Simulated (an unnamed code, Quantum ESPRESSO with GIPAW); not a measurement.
# Solid-state NMR of CaC2 by GIPAW

Aim: the magnetic shielding tensor of every site in CaC2 and the field gradients at its nuclei.

Main program and level: Quantum ESPRESSO with GIPAW 8.0dev (patched build); DFT, PBEsol, plane-wave PAW (pslibrary 1.0.0 recipes), scalar-relativistic, GIPAW; a patched development version of the program.

## Step 1: The starting structure

It takes space group Pnnm (No. 58, orthorhombic). The conventional cell has a = 4.407 Å, b = 5.904 Å, c = 3.897 Å, α = 90.00°, β = 90.00°, γ = 90.00°. Ca has 6 C at 2.61 to 2.64 Å nearest. Nearest to C lie 1 C at 1.26 Å and 3 Ca at 2.61 to 2.64 Å. Farther neighbours are not listed.

The cell is a computed entry of the Materials Project; it need not be the form that is stable at ambient conditions.

This structure had its atoms relaxed beforehand (DFT, PBEsol, plane-wave PAW, default files (PAW set soft_2), scalar-relativistic, the unnamed code), starting from the database entry, since shieldings follow bond lengths closely.

## Step 2: Self-consistent run

GIPAW is a response on top of the ground state, so the wavefunctions come first. Their errors pass straight into the induced current, hence the tight threshold. No empty states are asked for: the response is solved without them. The mesh has a spacing of 0.27 Å⁻¹ at most. The PAW files were made with ld1.x from the pslibrary 1.0.0 recipes, with GIPAW reconstruction switched on.

The input, scf.in:

```
&control
  calculation = 'scf'
  prefix = 'x'
  outdir = './tmp/'
  pseudo_dir = './'
/
&system
  ibrav = 0
  nat = 6
  ntyp = 2
  ecutwfc = 55
  ecutrho = 330
  nbnd = 18
/
&electrons
  conv_thr = 1.0d-10
  mixing_beta = 0.7
  electron_maxstep = 100
/
ATOMIC_SPECIES
  Ca 40.078 Ca.pbesol-spn-kjpaw_psl.1.0.0-gipaw.UPF
  C 12.011 C.pbesol-n-kjpaw_psl.1.0.0-gipaw.UPF
CELL_PARAMETERS angstrom
  4.40723300 0.00000000 0.00000000
  0.00000000 5.90434900 0.00000000
  0.00000000 0.00000000 3.89734300
ATOMIC_POSITIONS crystal
  Ca 0.50000000 0.50000000 0.50000000
  Ca 0.00000000 0.00000000 -0.00000000
  C 0.11631333 0.43852673 0.00000000
  C 0.38368667 0.93852673 0.50000000
  C 0.61631333 0.06147327 0.50000000
  C 0.88368667 0.56147327 -0.00000000
K_POINTS automatic
  6 4 6 0 0 0
```

Command:

```
mpirun -np 4 pw.x -nk 4 -in scf.in > scf.out
```

Log:

```text
using ibrav=0 with symmetry is DISCOURAGED, use correct ibrav instead

     bravais-lattice index     =            0
     lattice parameter (alat)  =       8.3285  a.u.
     unit-cell volume          =     684.3894 (a.u.)^3
     number of atoms/cell      =            6
     number of atomic types    =            2
     number of electrons       =        36.00
     number of Kohn-Sham states=           18
     kinetic-energy cutoff     =      55.0000  Ry
     charge density cutoff     =     330.0000  Ry
     scf convergence threshold =      1.0E-10
     mixing beta               =       0.7000
     number of iterations used =            8  plain     mixing
     Exchange-correlation= SLA-PW-PSX-PSC
                           (   1   4  10   8   0   0   0)
[...]
Ca               10.00    40.07800     Ca( 1.00)
     C                 4.00    12.01100     C ( 1.00)

      8 Sym. Ops., with inversion, found ( 4 have fractional translation)
[...]
number of k points=    48
[...]
Dense  grid:    69227 G-vectors     FFT dimensions: (  50,  72,  48)

     Smooth grid:    37749 G-vectors     FFT dimensions: (  40,  54,  36)

     Check: negative core charge=   -0.000008

     Initial potential from superposition of free atoms

     starting charge      35.9906, renormalised to      36.0000
     Starting wfcs are   32 randomized atomic wfcs

     Self-consistent Calculation

     iteration #  1     ecut=    55.00 Ry     beta= 0.70
     Davidson diagonalization with overlap
     ethr =  1.00E-02,  avg # of iterations =  2.0

     total energy              =    -335.48482998 Ry
     estimated scf accuracy    <       1.10368234 Ry

     iteration #  2     ecut=    55.00 Ry     beta= 0.70
     Davidson diagonalization with overlap
     ethr =  3.07E-03,  avg # of iterations =  4.9

     total energy              =    -335.89095775 Ry
     estimated scf accuracy    <       0.21414987 Ry

     iteration #  3     ecut=    55.00 Ry     beta= 0.70
     Davidson diagonalization with overlap
     ethr =  5.95E-04,  avg # of iterations =  5.5

     total energy              =    -335.94007290 Ry
     estimated scf accuracy    <       0.02703414 Ry

[...]
total energy              =    -335.97166187 Ry
[...]
iteration # 21     ecut=    55.00 Ry     beta= 0.70
     Davidson diagonalization with overlap
     ethr =  8.16E-13,  avg # of iterations =  5.2

     total energy              =    -335.97166187 Ry
     estimated scf accuracy    <          1.0E-10 Ry

     iteration # 22     ecut=    55.00 Ry     beta= 0.70
     Davidson diagonalization with overlap
     ethr =  2.89E-13,  avg # of iterations =  2.9

     End of self-consistent calculation
     [one-electron energies left out]

!    total energy              =    -335.97166187 Ry
     total all-electron energy =     -3021.701127 Ry
     estimated scf accuracy    <          3.3E-11 Ry

     The total energy is the sum of the following terms:
     one-electron contribution =     -62.57308350 Ry
     hartree contribution      =      43.95429478 Ry
     xc contribution           =     -41.83560620 Ry
     ewald contribution        =    -135.14525186 Ry
     one-center paw contrib.   =    -140.37201508 Ry

     convergence has been achieved in  22 iterations
[...]
JOB DONE.
```

Hardware: 4 MPI ranks of AMD EPYC 9R14 (Zen 4), shared host.

It converged in 22 cycles to an estimated accuracy of 3e-11 Ry, on 48 irreducible k-points.

## Step 3: Shieldings

The job finds the current that a weak uniform field induces (applied as a long wave, q_gipaw) and the field that this current makes at each nucleus. On atoms with p or d valence electrons much of the paramagnetic part arises close to the nucleus, where the PAW partial waves rebuild the true states. pawproj makes the reconstruction use the PAW data sets' own projectors.

The input, nmr.in:

```
&inputgipaw
  job = 'nmr'
  prefix = 'x'
  tmp_dir = './tmp/'
  restart_mode = 'from_scratch'
  verbosity = 'low'
  q_gipaw = 0.01
  spline_ps = .true.
  conv_threshold = 1.0d-14
  use_nmr_macroscopic_shape = .false.
  pawproj(1) = .true.
  pawproj(2) = .true.
/
```

Command:

```
mpirun -np 4 gipaw.x -in nmr.in > nmr.out
```

Log:

```text
[banner, memory and clock lines left out]
[a note of our patched build left out]

     Parallelizing q-star over 1 images

     IMPORTANT: XC functional enforced from input :
     Exchange-correlation= PBESOL
                           (   1   4  10   8   0   0   0)
     Any further DFT definition will be discarded
     Please, verify this is what you really want

     Check: negative core charge=   -0.000008
[...]
projs nearly linearly dependent: l=0  n1,n2= 1, 2  s=  0.99168239
[...]
alpha_pv=     76.9763 eV

     spline_ps is .false., expect some extrapolation errors

     q-space interpolation up to    66.00 Rydberg

     GIPAW job: nmr
     NMR macroscopic correction: no
[...]
Computing the magnetic susceptibility     isolve=0    ethr=  0.1000E-13
     Starting from scratch
     k-point #    1 of    48      pool #  1
[...]
End of magnetic susceptibility calculation

     f-sum rule (1st term):
           -36.7544          0.0000          0.0000
             0.0000        -36.7686          0.0000
             0.0000          0.0000        -36.7727

     f-sum rule (2nd term):
            -0.6991          0.0000          0.0000
             0.0000         -0.6858          0.0000
             0.0000          0.0000         -0.6813

     f-sum rule (should be   -37.4537):
           -37.4535          0.0000          0.0000
             0.0000        -37.4543          0.0000
             0.0000          0.0000        -37.4541

[... susceptibilities left out ...]
     Contributions to the NMR chemical shifts: -------------------------------

     Macroscopic shape contribution in ppm:                    0.00
             0.0000          0.0000          0.0000
             0.0000          0.0000          0.0000
             0.0000          0.0000          0.0000

     Core contribution in ppm:

     Atom  1  Ca  pos: (  0.500000  0.669848  0.442153)  core sigma:        1264.01
     Atom  2  Ca  pos: (  0.000000  0.000000  0.000000)  core sigma:        1264.01
     Atom  3  C   pos: (  0.116313  0.587492  0.000000)  core sigma:         199.99
     Atom  4  C   pos: (  0.383687  1.257340  0.442153)  core sigma:         199.99
     Atom  5  C   pos: (  0.616313  0.082355  0.442153)  core sigma:         199.99
     Atom  6  C   pos: (  0.883687  0.752203  0.000000)  core sigma:         199.99

     Bare contribution in ppm:

     Atom  1  Ca  pos: (  0.500000  0.669848  0.442153)  bare sigma:          84.52
[...]
Atom  2  Ca  pos: (  0.000000  0.000000  0.000000)  bare sigma:          84.52
[...]
Atom  3  C   pos: (  0.116313  0.587492  0.000000)  bare sigma:         -95.80
[...]
Atom  4  C   pos: (  0.383687  1.257340  0.442153)  bare sigma:         -95.80
[...]
Atom  5  C   pos: (  0.616313  0.082355  0.442153)  bare sigma:         -95.80
[...]
Atom  6  C   pos: (  0.883687  0.752203  0.000000)  bare sigma:         -95.80
[...]
Diamagnetic contribution in ppm:

     Atom  1  Ca  pos: (  0.500000  0.669848  0.442153)  dia sigma:          -3.48
[...]
Atom  2  Ca  pos: (  0.000000  0.000000  0.000000)  dia sigma:          -3.48
[...]
Atom  3  C   pos: (  0.116313  0.587492  0.000000)  dia sigma:           4.42
[...]
Atom  4  C   pos: (  0.383687  1.257340  0.442153)  dia sigma:           4.42
[...]
Atom  5  C   pos: (  0.616313  0.082355  0.442153)  dia sigma:           4.42
[...]
Atom  6  C   pos: (  0.883687  0.752203  0.000000)  dia sigma:           4.42
[...]
Paramagnetic contribution in ppm:

     Atom  1  Ca  pos: (  0.500000  0.669848  0.442153)  para sigma:        -584.51
[...]
Atom  2  Ca  pos: (  0.000000  0.000000  0.000000)  para sigma:        -584.51
[...]
Atom  3  C   pos: (  0.116313  0.587492  0.000000)  para sigma:        -122.76
[...]
Atom  4  C   pos: (  0.383687  1.257340  0.442153)  para sigma:        -122.76
[...]
Atom  5  C   pos: (  0.616313  0.082355  0.442153)  para sigma:        -122.76
[...]
Atom  6  C   pos: (  0.883687  0.752203  0.000000)  para sigma:        -122.76
[...]
Paramagnetic US occ-occ contribution in ppm:

     Atom  1  Ca  pos: (  0.500000  0.669848  0.442153)  para_oo sigma:          -0.22
[...]
Atom  2  Ca  pos: (  0.000000  0.000000  0.000000)  para_oo sigma:          -0.22
[...]
Atom  3  C   pos: (  0.116313  0.587492  0.000000)  para_oo sigma:          -0.50
[...]
Atom  4  C   pos: (  0.383687  1.257340  0.442153)  para_oo sigma:          -0.50
[...]
Atom  5  C   pos: (  0.616313  0.082355  0.442153)  para_oo sigma:          -0.50
[...]
Atom  6  C   pos: (  0.883687  0.752203  0.000000)  para_oo sigma:          -0.50
[...]
Paramagnetic US L_R Q_R contribution in ppm:

     Atom  1  Ca  pos: (  0.500000  0.669848  0.442153)  para_lq sigma:         273.36
[...]
Atom  2  Ca  pos: (  0.000000  0.000000  0.000000)  para_lq sigma:         273.36
[...]
Atom  3  C   pos: (  0.116313  0.587492  0.000000)  para_lq sigma:         -26.61
[...]
Atom  4  C   pos: (  0.383687  1.257340  0.442153)  para_lq sigma:         -26.61
[...]
Atom  5  C   pos: (  0.616313  0.082355  0.442153)  para_lq sigma:         -26.61
[...]
Atom  6  C   pos: (  0.883687  0.752203  0.000000)  para_lq sigma:         -26.61
[...]
Total NMR chemical shifts in ppm: ---------------------------------------
     (adopting the Simpson convention for anisotropy and asymmetry)-----------

     Atom  1  Ca  pos: (  0.500000  0.669848  0.442153)  Total sigma:        1033.69
          1011.5402         36.4216          0.0000
             0.3322       1026.0518          0.0000
            -0.0000          0.0000       1063.4744

     Ca      1    anisotropy:    -51.98    eta:    0.7192
[...]
Atom  2  Ca  pos: (  0.000000  0.000000  0.000000)  Total sigma:        1033.69
[... its tensor is left out ...]
     Atom  3  C   pos: (  0.116313  0.587492  0.000000)  Total sigma:         -41.26
            78.5568       -167.1577         -0.0000
          -165.6252        -41.8458         -0.0000
             0.0000         -0.0000       -160.4971

     C       3    anisotropy:    354.85    eta:    0.0081
[...]
Atom  4  C   pos: (  0.383687  1.257340  0.442153)  Total sigma:         -41.26
[... its tensor is left out ...]
     Atom  5  C   pos: (  0.616313  0.082355  0.442153)  Total sigma:         -41.26
[... its tensor is left out ...]
     Atom  6  C   pos: (  0.883687  0.752203  0.000000)  Total sigma:         -41.26
[... its tensor is left out ...]
```

The f-sum rule is met to 6.0e-4 of 37.5 (0.002 %). Converged shieldings require that this miss be small, but a small miss does not prove them.

From the symmetric part of each tensor, with principal values σ11 ≤ σ22 ≤ σ33: σ_iso is their mean, the span is σ33 − σ11 and the skew 3(σ_iso − σ22)/span. (gipaw.x prints an anisotropy in another convention.)

| site | atom no. | atoms in cell | σ_iso (ppm) | span (ppm) | skew |
| --- | --- | --- | --- | --- | --- |
| Ca | 1 | 2 | 1034 | 64 | -0.23 |
| C | 3 | 4 | -41.3 | 355.8 | 0.99 |

The macroscopic shape term is switched off. For a spherical sample the valence susceptibility of this run would add about 6 ppm to every site, a rough estimate, since the susceptibility converges slowly and lacks part of the PAW terms. Differences within the crystal don't depend on it, but shieldings of different compounds can't be compared to better than a few ppm without it.

In this run the largest span is that of C (site symmetry m), with principal values -160.5, -158.6 and 195.3 ppm. On C the most shielded direction lies along its short bond to C: a field along the bond can't mix the bonding orbital with those across it, so the paramagnetic term is smallest there.

## Step 4: Quadrupolar couplings

43Ca has a quadrupole moment, which couples to the field gradient and broadens the lines. The gradient is a property of the ground-state density and needs no response; it is taken from a second code that counts the whole PAW charge. C_Q = eQV_zz/h, with Q = -0.0408 barn for 43Ca.

This step: DFT, PBEsol, plane-wave PAW, default files (PAW set soft_2), scalar-relativistic, field gradients (unnamed code), on the same atoms.

The input, input.yaml:

```yaml
crystal:
  lattice:
    - [4.407233, 0.0, 0.0]
    - [0.0, 5.904349, 0.0]
    - [0.0, 0.0, 3.897343]
  atoms:
    - { symbol: Ca, position: [0.5, 0.5, 0.5] }
    - { symbol: Ca, position: [0.0, 0.0, 0.0] }
    - { symbol: C, position: [0.1163133339, 0.4385267337, 0.0] }
    - { symbol: C, position: [0.3836866661, 0.9385267337, 0.5] }
    - { symbol: C, position: [0.6163133339, 0.0614732663, 0.5] }
    - { symbol: C, position: [0.8836866661, 0.5614732663, 0.0] }
kpoints:
  mp_grid: { grid: [6, 4, 6] }
scf:
  occupations: { method: fixed }
hamiltonian:
  xc: pbesol
output:
  forces: false
  stress: false
  efg: { quadrupole_moments_barn: { Ca: -0.0408 } }
```

Command:

```
dft run input.yaml --threads 4 --pin off --max-ram 8192MiB --backend cpu --events-out ev --progress --plain --runs-dir out
```

Log:

```text
[... set-up, SCF cycles and energies left out ...]
--- PAW observables at the nuclei: V_zz in 10²¹ V/m², potentials from the cell's mean, atoms counted from 1 ---
  atom   1  Ca V_zz =    -1.388644   η = 0.4498   by run symmetry: allowed   C_q = +1.3700 MHz
  atom   2  Ca V_zz =    -1.388644   η = 0.4498   by run symmetry: allowed   C_q = +1.3700 MHz
  atom   3  C  V_zz =    -6.485922   η = 0.0168   by run symmetry: allowed
  atom   4  C  V_zz =    -6.485922   η = 0.0168   by run symmetry: allowed
  atom   5  C  V_zz =    -6.485922   η = 0.0168   by run symmetry: allowed
  atom   6  C  V_zz =    -6.485922   η = 0.0168   by run symmetry: allowed
[the lines on potentials at the nuclei are left out]
```

It took 0.87 s on 4 threads; peak memory 0.47 GiB.

The same from gipaw.x, job efg, which warns that it leaves out the neighbours' augmentation charge. V_zz in 10²¹ V/m²:

| site | unnamed code | gipaw.x | η_Q, first | η_Q, second |
| --- | --- | --- | --- | --- |
| Ca | -1.389 | -1.423 | 0.45 | 0.45 |
| C | -6.486 | -7.331 | 0.02 | 0.01 |

Among gradients over 0.05 the ratio is farthest from one on C, by 13 %; the first column is used below.

Among nuclei of half-integer spin the second-order effect is largest for 43Ca on Ca (spin 7/2, C_Q 1.37 MHz): at 9.4 T it moves the centre of gravity of the MAS line by -7.0 ppm from δ_iso, and by a quarter of that at twice the field, by δ_Q = −(3/40)(C_Q/ν0)²(1 + η²/3)[I(I+1) − 3/4]/[I²(2I−1)²] × 10⁶ ppm with ν0 = 27.0 MHz.

## Step 5: NMR parameters by site

A shielding is counted from the bare nucleus and a shift from a reference compound, with the opposite sign. Here the reference is a mean over several measured solids, with the slope held at one.

Shifts follow from reference lines fitted to measured solids with this functional and these files. 13C: δ = (162.2 − σ), zero at TMS, fitted to 6 measured values, from C, KHCO3, Li2CO3, MgCO3, Na2CO3 and SiC, with a scatter of 0.77 ppm r.m.s., on σ without the shape term. Kinds of site that fitted badly were split off after the misses were seen, so the scatter is that of the points kept.

Covalently bonded atoms count as neighbours within 1.18 times the sum of their radii. Otherwise a cation's neighbours lie within 1.2 times its shortest bond (1.3 for large cations, each anion's radius taken off where they differ), and an anion's are the cations that count it.

| site | atom no. | atoms in cell | surroundings | bonds (Å) | δ_iso (ppm) | C_Q (MHz) | η_Q |
| --- | --- | --- | --- | --- | --- | --- | --- |
| Ca | 1 | 2 | CaC12 | 2.61 to 3.36 | - | 1.37 | 0.45 |
| C | 3 | 4 | 1 C neighbour | 1.256 | 203.5 | - | - |

Simulated spectrum: 13C MAS at 25 kHz, 9.4 T (100.7 MHz), lines broadened by 1.9 ppm; rigid lattice, with dipolar and J couplings left out. Its lines over 1.5 % of the strongest:

| δ (ppm) | area |
| --- | --- |
| 451.9 | 0.07 |
| 203.5 | 1.00 |
| -44.9 | 0.05 |

Spinning sidebands lie 248.4 ppm apart.

Simulated spectrum: 43Ca fast MAS, 14.1 T (40.5 MHz), central transition to second order, lines broadened by 3 ppm; the axis counts ppm from the isotropic position of Ca, as −Δσ; rigid lattice, with dipolar and J couplings and satellite transitions left out.

offset (ppm), intensity and a bar:
```
     12.0       0.00 
     11.0       0.00 
     10.0       0.00 
      9.0       0.01 
      8.1       0.01 
      7.1       0.01 
      6.1       0.01 
      5.2       0.01 
      4.2       0.02 
      3.2       0.02 #
      2.3       0.04 #
      1.3       0.11 ###
      0.4       0.27 ########
     -0.6       0.55 #################
     -1.5       0.82 #########################
     -2.5       0.99 ##############################
     -2.9       1.00 ##############################
     -3.5       0.97 #############################
     -4.4       0.81 ########################
     -5.4       0.55 ################
     -6.4       0.31 #########
     -7.3       0.16 #####
     -8.3       0.07 ##
     -9.3       0.04 #
    -10.3       0.02 #
    -11.2       0.01 
    -12.2       0.01 
    -13.2       0.01 
    -14.1       0.01 
    -15.1       0.01 
    -16.1       0.00 
    -17.0       0.00 
    -18.0       0.00 
    -18.9       0.00 
    -19.8       0.00
```

Most prominent maxima (ppm: height): -2.9: 1.00.

## Step 6: Summary of results

| Quantity | Value |
| --- | --- |
| 13C shift | 203.5 ppm |
| 43Ca shielding without shape term | 1034 ppm |
| 43Ca size of C_Q | 1.37 MHz |

13C has one site (1 C neighbour), with isotropic shift 203.5 ppm. No sound run at another cutoff or mesh is at hand, so convergence rests on the f-sum rule and on experience with these files. This build of gipaw.x prints that it is not audited and that its numbers are no references by themselves. It also reports spline_ps as false although the input sets it; why was not traced.

[Banner, clock, file and message-heading lines were taken out of the pw.x and gipaw.x logs.]

[Logs are printed without paths, hosts, clocks, repeated set-up lines and the standing remarks that a program may print on its own settings, such as how far it seeks lower states.]

[Hosts, paths, dates, database ids (printed as entryN), source tags and the programs' standing remarks are cut or masked in the printed files.]

[Where no reference line passes its bar on scatter, no shift is given, so a measured shift of this compound may stand uncompared.]
